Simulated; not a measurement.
## Quasiparticle gap of Te2Mo (2H monolayer)

How far does one-shot GW move the HSE06 gap of Te2Mo (2H monolayer)?

Method: HSE06, then G0W0 on it, plane waves, PAW.

**Experimental background.**

- Gap 1.175 eV: optical gap, A:1s exciton energy at zero field; optical transmission; 4 K; monolayer (exfoliated monolayer encapsulated in hBN) (“Revealing exciton masses and dielectric properties of monolayer semiconductors with high magnetic fields”, 2019, pmc:6744484).

- Gap 1.352 ± 0.003 eV: free-particle direct gap at K; magneto-absorption of Rydberg excitons; 4 K; monolayer (exfoliated monolayer encapsulated in hBN; kappa assumed 4.4) (“Revealing exciton masses and dielectric properties of monolayer semiconductors with high magnetic fields”, 2019, pmc:6744484).

- Gap 1.9 eV: quasiparticle gap from dI/dV spectrum; scanning tunneling spectroscopy; 9 K; monolayer (MBE-grown monolayer on HOPG, 1H domain) on HOPG (“Electronic Janus lattice and kagome-like bands in coloring-triangular MoTe2 monolayers”, 2023, pmc:10562484).

- Gap 1.1 eV: direct optical gap (A exciton) from PL; photoluminescence; 300 K; monolayer (exfoliated monolayer on 90 nm SiO2/Si) on SiO2/Si (“Direct versus indirect band gap emission and exciton-exciton annihilation in atomically thin molybdenum ditelluride (MoTe2)”, 2016, arxiv:1602.03071).

Most raw output is cut from this account.

In doubt: masses and optical values from hybrid runs of this build are listed as unsure (step 3), which bears on the screening that GW takes from such a start.

**1. The starting structure**

The cell holds 3 atoms: 1 Mo and 2 Te. Its edges and angles: a = 3.555 Å, b = 3.555 Å, c = 30.400 Å, α = 90.0°, β = 90.0°, γ = 120.0°. Vacuum lies along c.

The structure was relaxed with PBE. The runs that relaxed it are not among those shown. Spin-orbit coupling is left out unless a step names it. The default PAW set here is soft_1. Its files were made with PBE. The Coulomb interaction is cut off across the vacuum.

**2. HSE06 levels on the mesh and at the corners of the zone**

The screened hybrid is the usual rung above semilocal functionals: a quarter of exact exchange, cut off beyond a few ångström.

This step: DFT, HSE06, plane waves, PAW.

Contents of input.yaml:

```yaml
crystal:
  lattice:
    - [3.5551949043, 0.0, 0.0]
    - [-1.7775974521, 3.0788891025, 0.0]
    - [0.0, 0.0, 30.4]
  atoms:
    - { symbol: Mo, position: [0.3333333333, 0.6666666667, 0.5] }
    - { symbol: Te, position: [0.6666666667, 0.3333333333, 0.5594649961] }
    - { symbol: Te, position: [0.6666666667, 0.3333333333, 0.4405350039] }
  periodic: [true, true, false]
kpoints:
  mp_grid: { grid: [6, 6, 1] }
  band_path:
    path: [[0.0, 0.0, 0.0], [0.5, 0.0, 0.0], [0.3333333333, 0.3333333333, 0.0]]
    npoints: 1
hamiltonian:
  xc: hse06
  pseudopotentials: { kind: paw, paw: { folder: "./paw" } }
scf:
  occupations: { method: fixed }
  n_extra_bands: 5
  convergence: { dr2_threshold: 1.0e-10 }
output:
  eigenvalues: true
```

Launch:

```console
> dft run input.yaml --threads 3 --pin off --max-ram 92160MiB --backend cuda --events-out ev --progress --plain --runs-dir out --devices 1 --max-vram 13GiB
```

The job ended after 33 s (1 × NVIDIA H100 80GB HBM3 (shared by 6 runs) with 3 threads of AMD EPYC 7R13 (Zen 3), shared host; peak memory 1.5 GiB).

Numbers from this step:

- gap: 1.493 eV
- valence top at: K
- conduction bottom at: K
- least direct gap: 1.493 eV
- cell height: 30.40 Å
- thickness between outer atoms: 3.615 Å
- ionisation potential (top face): 5.196 eV
- electron affinity (top face): 3.703 eV
- exact-exchange fraction: 0.25

The gap is direct, at (0.333, 0.333, 0.000).

**3. G0W0 on the 9×9×1 mesh**

G0W0 replaces the xc potential by the self-energy, built once from these orbitals. Only a window of levels is corrected, while the sums run over the empty bands that the input names.

This step: G0W0 on HSE06, plane waves, PAW.

input.yaml, the sections that differ from step 2:

```yaml
kpoints:
  mp_grid: { grid: [9, 9, 1] }
scf:
  occupations: { method: fixed }
gw:
  n_empty_bands: 405
  ecut_chi: 66.0
  qp_bands: [v2, c2]
  qp_kpoints: band_edges
  screening: { model: contour_deformation }
# crystal, hamiltonian: as in step 2
# output: removed
```

Elapsed: 4 min, on 1 × NVIDIA H100 80GB HBM3 (shared by 6 runs) with 3 threads; peak memory 2.9 GiB.

Numbers from this step:

```
bands summed                                 : 428
plane waves in the screening matrix          : 419
q-points in the mesh                         : 81
G0W0 gap on the mesh                         : 1.800 eV
k of the valence top                         : 0.3333, 0.3333, 0
k of the conduction bottom                   : 0.3333, 0.3333, 0
starting gap on the mesh                     : 1.489 eV
Z at the valence top                         : 0.7241
Z at the conduction bottom                   : 0.7191
least direct G0W0 gap on the computed points : 1.800 eV
```

The gap on the mesh goes from 1.49 eV to 1.80 eV, a correction of +0.31 eV. Between the two edge states, bare exchange in place of the xc potential would open the gap by 3.91 eV, and correlation takes back 3.60 eV.

Limits: finite bands, cutoff and mesh; coarse mesh for a sheet; no spin-orbit coupling. v1 is the top filled band, c1 the lowest empty one. Levels before and after the correction, in eV, zero at the valence-band top of each column:

```csv
,conduction bottom,valence top
HSE06,1.49,0.00
G0W0,1.80,0.00
```

```csv
,level,occupation,energy (eV)
HSE06,(0.333 0.333 0) v2,2,-2.044
HSE06,(0.333 0.333 0) v1,2,0.000
HSE06,(0.333 0.333 0) c1,0,1.489
HSE06,(0.333 0.333 0) c2,0,2.389
G0W0,(0.333 0.333 0) v2,2,-2.101
G0W0,(0.333 0.333 0) v1,2,0.000
G0W0,(0.333 0.333 0) c1,0,1.800
G0W0,(0.333 0.333 0) c2,0,2.629
```

How the two edges are built up, in eV (the quasiparticle level is the starting level plus Σx plus Σc less Vxc):

```csv
run,edge,start,Σx,Σc,Vxc,Z,QP
G0W0,valence top,-5.19,-18.06,0.20,-18.07,0.72,-4.99
G0W0,conduction bottom,-3.70,-15.14,-3.40,-19.06,0.72,-3.19
```

For a hybrid start, Vxc holds its share of exact exchange.

**4. Outcome**

```
HSE06 gap            : 1.49 eV, direct
G0W0 gap on the mesh : 1.80 eV, from k = (0.333, 0.333, 0.000) to k = (0.333, 0.333, 0.000)
GW settings          : 9×9×1 mesh, 405 empty bands, screening to 66 eV
known limits         : not at the basis limit; coarse mesh for a sheet; no spin-orbit coupling
```

What this shows: The correction moves the gap on the mesh from 1.49 eV to 1.80 eV (+0.31 eV): the valence edge shifts by +0.20 eV and the conduction edge by +0.52 eV on the run's own scale; in a sheet such absolute shifts are far from their band limit. Z is 0.72 and 0.72 at the edges, as usual for well-defined quasiparticles. The GW step took 4 min, about 7.4 times the 33 s of the HSE06 step. Bands and cutoff are finite, so the gap is not at the basis limit. The miss can reach some tenths of an eV and take either sign; the mesh is an error of its own. Against experiment, by G0W0@HSE06: the direct gap of 1.80 eV lies +0.63 eV from the measured 1.175 eV (exciton, 4 K, encapsulated, 2019); the direct gap of 1.80 eV lies +0.45 eV from the measured 1.352 ± 0.003 eV (electronic, 4 K, encapsulated, 2019); the gap of 1.80 eV lies −0.10 eV from the measured 1.9 eV (electronic, 9 K, on HOPG, 2023); the direct gap of 1.80 eV lies +0.70 eV from the measured 1.1 eV (exciton, 300 K, on SiO2/Si, 2016). An exciton line or allowed optical edge lies below the quasiparticle gap by the binding energy; a forbidden edge can push the onset above it. The computed sheet is free-standing; a substrate or cover screens it further and lowers both gap and binding, while the exciton line moves little. The calculation has static nuclei and no excitons; a measured gap holds zero-point and thermal motion, which mostly lowers it. With atoms this heavy the missing spin-orbit coupling can matter too. The mesh in the plane is coarse for a sheet; gap and any exciton binding can still move on denser ones.

[Paths, hosts, dates, memory and timing lines, banners, echoed tables and standing remarks are left out of the program output.]

[Logs are printed without paths, hosts, clocks, repeated set-up lines and the standing remarks that a program may print on its own settings, such as how far it seeks lower states.]

[Runs of the session that timed out or met a known fault of the program may be left out.]

[Cells called generated may have been cut or substituted from an entry of the Crystallography Open Database or the Materials Project.]

[Hosts, paths, dates, database ids (printed as entryN), source tags and the programs' standing remarks are cut or masked in the printed files.]
